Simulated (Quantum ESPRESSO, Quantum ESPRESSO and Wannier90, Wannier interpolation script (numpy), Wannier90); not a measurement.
# Strain and the Hall conductivities of Al

How sensitive is the Hall response of Al to the lattice?

Method: PBE, plane waves, spinors with spin–orbit coupling; Wannier interpolation, in Quantum ESPRESSO and Wannier90.

## 1. Set-up

The structure is cubic, space group Fm-3m (No. 225). Conventional cell: a = 4.050 Å, b = 4.050 Å, c = 4.050 Å, α = 90.00°, β = 90.00°, γ = 90.00°. Al has 12 Al at 2.86 Å nearest.

As a file:

```cif
data_structure
_symmetry_space_group_name_H-M 'P 1'
_symmetry_Int_Tables_number 1
_cell_length_a 2.8635
_cell_length_b 2.8635
_cell_length_c 2.8635
_cell_angle_alpha 60.000
_cell_angle_beta 60.000
_cell_angle_gamma 60.000
_cell_volume 16.60
loop_
_atom_site_label
_atom_site_type_symbol
_atom_site_fract_x
_atom_site_fract_y
_atom_site_fract_z
_atom_site_occupancy
Al1 Al 0.00000 0.00000 0.00000 1
```

The cell is taken from the Crystallography Open Database. 

## 2. SCF on spinors, Quantum ESPRESSO

Without spin–orbit coupling the spin Hall conductivity of a non-magnetic crystal vanishes, so the run uses two-component states. It also sets the energy scale for the windows of the Wannier step.

File scf.in:

```
&control
  calculation = 'scf', prefix = 'w', outdir = './tmp', pseudo_dir = './pseudo'
/
&system
  ibrav = 0, nat = 1, ntyp = 1
  ecutwfc = 34
  occupations = 'smearing', smearing = 'fd', degauss = 0.003675
  nbnd = 11
  noncolin = .true., lspinorb = .true.
/
&electrons
  conv_thr = 1e-09, mixing_beta = 0.4, mixing_mode = 'plain', electron_maxstep = 100
/
CELL_PARAMETERS angstrom
 0.00000000 2.02480500 2.02480500
 2.02480500 0.00000000 2.02480500
 2.02480500 2.02480500 0.00000000
ATOMIC_SPECIES
 Al 1.0 Al.upf
ATOMIC_POSITIONS crystal
 Al 0.00000000 0.00000000 0.00000000
K_POINTS automatic
 9 9 9 0 0 0
```

Command:

```
OMP_NUM_THREADS=1 mpirun -n 8 pw.x -nk 8 -in scf.in > scf.out
```

The log of the run:

```text
[excerpt: banner, timings and solver notes left out]
Program PWSCF v.7.5 starts
     bravais-lattice index     =            0
     lattice parameter (alat)  =       5.4112  a.u.
     unit-cell volume          =     112.0408 (a.u.)^3
     number of atoms/cell      =            1
     number of atomic types    =            1
     number of electrons       =         3.00
     number of Kohn-Sham states=           11
[...]
Called by electrons:
     Called by c_bands:
     Called by *egterg:
     Called by h_psi:
                                        0.00s GPU  (     163 calls)
     General routines
     Parallel routines
=------------------------------------------------------------------------------=
   JOB DONE.
=------------------------------------------------------------------------------=
=------------------------------------------------------------------------------=
   JOB DONE.
=------------------------------------------------------------------------------=
[key lines of the parts left out:]
!    total energy              =      -4.63297028 Ry
the Fermi energy is     7.8390 ev
convergence has been achieved in   7 iterations
```

Run time: 2 s. Hardware: 8 MPI ranks of Intel Xeon at 2.60GHz (Ice Lake), shared host.

Numbers from this step:

```yaml
fermi_energy: 7.839 eV
```

The run, held to time reversal, converged; its Fermi energy lies at 7.84 eV on this program's zero.

## 3. States on the Wannier mesh

This interface needs every point of a uniform mesh, without symmetry, and many empty states for the outer window.

File nscf.in:

```
&control
  calculation = 'nscf', prefix = 'w', outdir = './tmp', pseudo_dir = './pseudo', verbosity = 'low'
/
&system
  ibrav = 0, nat = 1, ntyp = 1
  ecutwfc = 34
  occupations = 'smearing', smearing = 'fd', degauss = 0.003675
  nbnd = 14
  noncolin = .true., lspinorb = .true.
  nosym = .true., noinv = .true.
/
&electrons
  conv_thr = 1e-09, mixing_beta = 0.4, mixing_mode = 'plain', electron_maxstep = 100, diago_full_acc = .true.
/
CELL_PARAMETERS angstrom
 0.00000000 2.02480500 2.02480500
 2.02480500 0.00000000 2.02480500
 2.02480500 2.02480500 0.00000000
ATOMIC_SPECIES
 Al 1.0 Al.upf
ATOMIC_POSITIONS crystal
 Al 0.00000000 0.00000000 0.00000000
K_POINTS crystal
216
 0.0000000000 0.0000000000 0.0000000000 0.00462963
 0.0000000000 0.0000000000 0.1666666667 0.00462963
 0.0000000000 0.0000000000 0.3333333333 0.00462963
 ... (the rest of the uniform mesh)
```

Command:

```
OMP_NUM_THREADS=1 mpirun -n 8 pw.x -nk 8 -in nscf.in > nscf.out
```

The log of the run:

```text
[excerpt: banner, timings and solver notes left out]
[banner, memory and clock lines left out]
     bravais-lattice index     =            0
     lattice parameter (alat)  =       5.4112  a.u.
     unit-cell volume          =     112.0408 (a.u.)^3
     number of atoms/cell      =            1
     number of atomic types    =            1
     number of electrons       =         3.00
     number of Kohn-Sham states=           14
     kinetic-energy cutoff     =      34.0000  Ry
     charge density cutoff     =     136.0000  Ry
[...]
The potential is recalculated from file :
     ./tmp/w.save/charge-density
     Starting wfcs are    8 randomized atomic wfcs +    6 random wfcs
     Band Structure Calculation
     c_bands:  2 eigenvalues not converged
     End of band structure calculation
     Number of k-points >= 100: set verbosity='high' to print the bands.
     the Fermi energy is     8.2268 ev
     (compare with:     7.8390 eV, computed in scf)
     XML data file, pseudopotentials, collected wavefunctions
                                        0.00s GPU  (    1469 calls)
                                        0.00s GPU  (    1469 calls)
```

It took 7.5 s on 8 MPI ranks; 58 s of CPU time.

## 4. The interface to Wannier90

Overlaps between neighbouring points give spreads and the position operator; the spin matrices serve the spin current.

File pw2wan.in:

```
&inputpp
  outdir = './tmp', prefix = 'w', seedname = 'w'
  write_mmn = .true., write_amn = .true., write_spn = .true., spn_formatted = .true.
/
```

Command:

```
OMP_NUM_THREADS=1 mpirun -n 8 pw2wannier90.x -in pw2wan.in > pw2wannier90.out
```

The log of the run:

```text
[excerpt: banner, timings and solver notes left out]
[banner, memory and clock lines left out]
     Reading nscf_save data
     ./tmp/w.save/
     IMPORTANT: XC functional enforced from input :
     Exchange-correlation= PBE
                           (   1   4   3   4   0   0   0)
     Any further DFT definition will be discarded
     Please, verify this is what you really want
     Reading collected, re-writing distributed wavefunctions
      Spin CASE ( non-collinear )
  Wannier mode is: standalone
  -----------------
  *** Reading nnkp
  -----------------
[...]
0.000000    0.000000    0.000000  1  1  1    1.000000
[... cut ...]
  *** Compute  A projections
  Number of local k points =      216
  AMN calculated
  ---------------
  *** Compute  M
  ---------------
  Number of local k points =      216
  MMN calculated
  ------------------
  *** Compute  Spin
  ------------------
  Number of local k points =      216
  SPIN calculated
  *** Orbital terms are not computed
  *** SHC terms are not computed
  ----------------
  *** Write bands
  ----------------
  *** Plot info is not printed
  *** Parity info is not printed
  ------------
  *** Stop pp
  ------------
     Internal routines:
     Internal routines:
```

It took 3.3 s on 8 MPI ranks.

## 5. Wannier90

The subspace is chosen for smoothness across the zone with the frozen states kept; with no localisation steps the functions are the projections of the trial orbitals on that subspace.

File w.win:

```
num_wann = 8
num_bands = 14
dis_win_max = 21.88
dis_froz_max = 10.1
dis_num_iter = 100
dis_conv_tol = 1e-7
dis_mix_ratio = 0.8
num_iter = 0
conv_tol = 1e-6
conv_window = 4
num_print_cycles = 50
guiding_centres = true
spinors = true
spn_formatted = true
write_u_matrices = true
begin projections
f=0.000000,0.000000,0.000000:s;p
end projections
begin unit_cell_cart
ang
 0.00000000 2.02480500 2.02480500
 2.02480500 0.00000000 2.02480500
 2.02480500 2.02480500 0.00000000
end unit_cell_cart
begin atoms_frac
Al 0.00000000 0.00000000 0.00000000
end atoms_frac
mp_grid = 6 6 6
begin kpoints
 0.0000000000 0.0000000000 0.0000000000
 0.0000000000 0.0000000000 0.1666666667
 0.0000000000 0.0000000000 0.3333333333
 ... (the rest of the uniform mesh)
end kpoints
```

Command:

```
OMP_NUM_THREADS=1 mpirun -n 8 wannier90.x w > wannier90.out
```

The log of the run:

```text
[excerpt: banners, tables of k-points and intermediate centres left out]
                                    SYSTEM
                                    ------
                              Lattice Vectors (Ang)
                    a_1     0.000000   2.024805   2.024805
                    a_2     2.024805   0.000000   2.024805
                    a_3     2.024805   2.024805   0.000000
                   Unit Cell Volume:      16.60273  (Ang^3)
                        Reciprocal-Space Vectors (Ang^-1)
                    b_1    -1.551553   1.551553   1.551553
[...]
 All done: wannier90 exiting
```

This step gave:

* gauge-invariant spread: 13.71 Å²
* diagonal spread: 2.637 Å²
* off-diagonal spread: 10.48 Å²
* total spread: 26.82 Å²

## 6. Interpolation on dense meshes

Now the model is summed over the zone. Several meshes show the convergence; the finer ones use the symmetry of the state to skip equivalent points.

A script takes Wannier90's subspace and gauge as they are, with no iterations of its own, and reads the exact spin matrices. Pairs of states closer than 0.02 eV are damped in the spin and orbital sums (the key broadening serves the optics alone). Meshes are rounded to multiples of the Wannier mesh, and the results are averaged over the point group, which imposes its zeros and equalities. 

File berry.in:

```
seed = w
model = wannier90
reduce_mesh = true
fermi_energy = 7.83903
temperature = 300
threads = 8
electrons = 3
meshes = 42 42 42  90 90 90  132 132 132
outer_window = -3.43 21.88
frozen_window = -3.43 10.1
broadening = 0.2
```

Command:

```
python berry.py berry.in
```

The log of the run:

```text
Wannier interpolation of Berry-phase quantities

 bands 14, functions 8, k-points 216 (6 6 6), neighbours 8
 states in the outer window: 8 to 12; frozen: 2 to 6
 subspace: Omega_I = 13.7059 A^2 [...]; least singular value of the projections 1.10e-09; [...]; share on the trial orbitals 0.9386
 total spread 26.8238 A^2
   n      centre (A)                     spread (A^2)
   1    0.0000    0.0000    0.0000     2.4723
   2    0.0000    0.0000    0.0000     2.4723
   3    0.0000    0.0000    0.0000     3.6816
   4    0.0000    0.0562    0.0000     3.5636
   5   -0.0281   -0.0281   -0.0281     3.6540
   6    0.0000    0.0562    0.0000     3.6394
[...]
sums are averaged over 96 operations of the point group (48 with time reversal)
 Fermi level of the model for 3 electrons at 300 K: 7.7373 eV (-102 meV from the typed one)
 model ready after 1 s

 anomalous Hall conductivity at the Fermi level (S/cm)
   mesh            T = 0: yz          zx          xy    |  T: yz          zx          xy       seconds   points summed
   42   42   42          0.0         0.0         0.0  |         0.0         0.0         0.0       1.5     74088
   90   90   90          0.0         0.0         0.0  |         0.0         0.0         0.0       0.6     25920
  132  132  132          0.0         0.0         0.0  |         0.0         0.0         0.0       1.5     70848
 mesh 42 42 42: spin Hall z:xy x:yz y:zx     -25.2     -25.2     -25.2; orbital   -1374.3   -1374.3   -1374.3; Nernst   0.000   0.000   0.000
 mesh 90 90 90: spin Hall z:xy x:yz y:zx     -28.6     -28.6     -28.6; orbital   -1363.1   -1363.1   -1363.1; Nernst   0.000   0.000   0.000
 mesh 132 132 132: spin Hall z:xy x:yz y:zx     -37.3     -37.3     -37.3; orbital   -1360.9   -1360.9   -1360.9; Nernst   0.000   0.000   0.000
 largest part removed by the averaging on the shifted mesh 42 42 42 (noise of model and mesh): ahc 0, shc 1, ohc 92

 at the Fermi level, T = 300 K: states below 3.000, density of states 0.351 /eV a cell
[...]
plasma energies xx yy zz (eV):   11.940   11.940   11.940
[...]
spin Hall conductivity ((hbar/e) S/cm); rows current, columns field
   x         0.0        0.0        0.0
             0.0        0.0      -37.3
             0.0       37.3        0.0
   y         0.0        0.0       37.3
             0.0        0.0        0.0
           -37.3        0.0        0.0
   z         0.0      -37.3        0.0
            37.3        0.0        0.0
             0.0        0.0        0.0
 orbital (atom-centred) Hall conductivity ((hbar/e) S/cm); rows current, columns field
   x         0.0        0.0        0.0
             0.0        0.0    -1360.9
             0.0     1360.9        0.0
   y         0.0        0.0     1360.9
             0.0        0.0        0.0
         -1360.9        0.0        0.0
   z         0.0    -1360.9        0.0
          1360.9        0.0        0.0
             0.0        0.0        0.0
[...]
done after 4 s
```

The job ended after 4.6 s (8 threads; peak memory 0.11 GiB; 27 s of CPU time).

The model could not be held against a path, so its sums are not taken as properties.

This step gave:

```yaml
least_singular_value_of_the_projections: 1.10e-9
```

## 7. The state with spin–orbit coupling, Quantum ESPRESSO

The cell is changed (axial strain -0.040, counted from the unstrained cell), and the chain is run anew.

The cell differs from the one that the last finished run ended in (a 2.864 → 2.837 Å, b 2.864 → 2.837 Å, c 2.864 → 2.923 Å, α 60.0 → 59.0°, β 60.0 → 59.0°, γ 60.0 → 62.0°).

scf.in, as its differences from that of step 2:

```diff
@@ -14,5 +14,5 @@
 CELL_PARAMETERS angstrom
- 0.00000000 2.02480500 2.02480500
- 2.02480500 0.00000000 2.02480500
- 2.02480500 2.02480500 0.00000000
+ 0.00000000 2.06655795 1.94381280
+ 2.06655795 0.00000000 1.94381280
+ 2.06655795 2.06655795 0.00000000
 ATOMIC_SPECIES
```

Command:

```
OMP_NUM_THREADS=1 mpirun -n 8 pw.x -nk 8 -in scf.in > scf.out
```

The log of the run:

```text
[excerpt: banner, timings and solver notes left out]
[banner, memory and clock lines left out]
     bravais-lattice index     =            0
     lattice parameter (alat)  =       5.3613  a.u.
     unit-cell volume          =     112.0408 (a.u.)^3
     number of atoms/cell      =            1
     number of atomic types    =            1
     number of electrons       =         3.00
     number of Kohn-Sham states=           11
[...]
The total energy is F=E-TS. E is the sum of the following terms:
     one-electron contribution =       2.91518907 Ry
     hartree contribution      =       0.00705362 Ry
     xc contribution           =      -2.16325911 Ry
     ewald contribution        =      -5.39187964 Ry
     convergence has been achieved in   6 iterations
     XML data file, charge density, pseudopotentials, collected wavefunctions
                                        0.00s GPU  (     388 calls)
                                        0.00s GPU  (     388 calls)
[key lines of the parts left out:]
!    total energy              =      -4.63317495 Ry
the Fermi energy is     7.8511 ev
```

It took 2 s on 8 MPI ranks.

Read from the output:

- Fermi energy: 7.851 eV

The run, held to time reversal, converged; its Fermi energy lies at 7.85 eV on this program's zero.

## 8. Wannier90

Wannier90 is run for this member, with no localisation steps.

w.win, as its differences from that of step 5:

```diff
@@ -2,4 +2,4 @@
 num_bands = 14
-dis_win_max = 21.88
-dis_froz_max = 10.1
+dis_win_max = 21.96
+dis_froz_max = 9.58
 dis_num_iter = 100
@@ -20,5 +20,5 @@
 ang
- 0.00000000 2.02480500 2.02480500
- 2.02480500 0.00000000 2.02480500
- 2.02480500 2.02480500 0.00000000
+ 0.00000000 2.06655795 1.94381280
+ 2.06655795 0.00000000 1.94381280
+ 2.06655795 2.06655795 0.00000000
 end unit_cell_cart
```

Command:

```
OMP_NUM_THREADS=1 mpirun -n 8 wannier90.x w > wannier90.out
```

The log of the run:

```text
[excerpt: banners, tables of k-points and intermediate centres left out]
                                    SYSTEM
                                    ------
                              Lattice Vectors (Ang)
                    a_1     0.000000   2.066558   1.943813
                    a_2     2.066558   0.000000   1.943813
                    a_3     2.066558   2.066558   0.000000
                   Unit Cell Volume:      16.60273  (Ang^3)
                        Reciprocal-Space Vectors (Ang^-1)
                    b_1    -1.520205   1.520205   1.616201
[...]
 All done: wannier90 exiting
```

Hardware: 8 MPI ranks.

Numbers from this step:

```
gauge-invariant spread : 13.63 Å²
diagonal spread        : 2.837 Å²
off-diagonal spread    : 10.45 Å²
total spread           : 26.91 Å²
```

## 9. Berry-phase sums

The same sums are made on Wannier90's model.

File berry.in:

```
seed = w
model = wannier90
reduce_mesh = true
fermi_energy = 7.85107
temperature = 300
threads = 8
electrons = 3
meshes = 42 42 42  90 90 90  132 132 132
outer_window = -3.43 21.96
frozen_window = -3.43 9.58
broadening = 0.2
```

Command:

```
python berry.py berry.in
```

The log of the run:

```text
Wannier interpolation of Berry-phase quantities

 bands 14, functions 8, k-points 216 (6 6 6), neighbours 12
 states in the outer window: 8 to 12; frozen: 2 to 6
 subspace: Omega_I = 13.6272 A^2 [...]; least singular value of the projections 1.22e-09; [...]; share on the trial orbitals 0.9370
 total spread 26.9093 A^2
   n      centre (A)                     spread (A^2)
   1    0.0000    0.0000    0.0000     2.4698
   2    0.0000    0.0000    0.0000     2.4698
   3    0.0541    0.0033    0.0003     3.8550
   4   -0.0541    0.0033   -0.0001     3.7270
   5   -0.0033    0.0033    0.0540     3.5229
   6    0.0221   -0.0287    0.0270     3.6384
[...]
sums are averaged over 32 operations of the point group (16 with time reversal)
 Fermi level of the model for 3 electrons at 300 K: 7.7589 eV (-92 meV from the typed one)
 model ready after 1 s

 anomalous Hall conductivity at the Fermi level (S/cm)
   mesh            T = 0: yz          zx          xy    |  T: yz          zx          xy       seconds   points summed
   42   42   42          0.0         0.0         0.0  |         0.0         0.0         0.0       1.5     74088
   90   90   90          0.0         0.0         0.0  |         0.0         0.0         0.0       1.1     62208
  132  132  132          0.0         0.0         0.0  |         0.0         0.0         0.0       3.0    180144
 mesh 42 42 42: spin Hall z:xy x:yz y:zx     -16.5     -31.4     -30.3; orbital   -1763.6   -1552.0    -857.6; Nernst   0.000   0.000   0.000
 mesh 90 90 90: spin Hall z:xy x:yz y:zx     -11.8     -25.2     -26.0; orbital   -1754.0   -1490.4    -863.3; Nernst   0.000   0.000   0.000
 mesh 132 132 132: spin Hall z:xy x:yz y:zx     -13.4     -23.4     -24.5; orbital   -1780.0   -1526.4    -840.7; Nernst   0.000   0.000   0.000
 largest part removed by the averaging on the shifted mesh 42 42 42 (noise of model and mesh): ahc 2, shc 13, ohc 100

 at the Fermi level, T = 300 K: states below 3.000, density of states 0.364 /eV a cell
[...]
plasma energies xx yy zz (eV):   12.233   12.233   12.043
[...]
spin Hall conductivity ((hbar/e) S/cm); rows current, columns field
   x         0.0        0.0        0.0
             0.0        0.0      -23.4
             0.0       24.5        0.0
   y         0.0        0.0       23.4
             0.0        0.0        0.0
           -24.5        0.0        0.0
   z         0.0      -13.4        0.0
            13.4        0.0        0.0
             0.0        0.0        0.0
 orbital (atom-centred) Hall conductivity ((hbar/e) S/cm); rows current, columns field
   x         0.0        0.0        0.0
             0.0        0.0    -1526.4
             0.0      840.7        0.0
   y         0.0        0.0     1526.4
             0.0        0.0        0.0
          -840.7        0.0        0.0
   z         0.0    -1780.0        0.0
          1780.0        0.0        0.0
             0.0        0.0        0.0
[...]
done after 7 s
```

The job ended after 7 s (8 threads; peak memory 0.11 GiB; 46 s of CPU time).

The model could not be held against a path, so its sums are not taken as properties.

This step gave:

```yaml
least_singular_value_of_the_projections: 1.22e-9
```

## 10. Outcome

```yaml
comparison: none obtained
```

**Reading.** Fewer than two runs gave values that stand (unstrained: the model could not be checked on a path, axial strain -0.040: the model could not be checked on a path, axial strain -0.020: the model could not be checked on a path, axial strain +0.020: the model could not be checked on a path and axial strain +0.040: the model could not be checked on a path), so the series gives no comparison.

[Logs and program files are shortened in this print: banners, set-up blocks, solver, clock and traceback lines can be left out without a mark of their own.]

[Logs are printed without paths, hosts, clocks, repeated set-up lines and the standing remarks that a program may print on its own settings, such as how far it seeks lower states.]

[Hosts, paths, dates, database ids (printed as entryN), source tags and the programs' standing remarks are cut or masked in the printed files.]

[Where a cell is said to come from a database of computed structures, the database is the Materials Project.]

[Lattice constants of own cells that a recipe calls measured were typed without a cited source.]
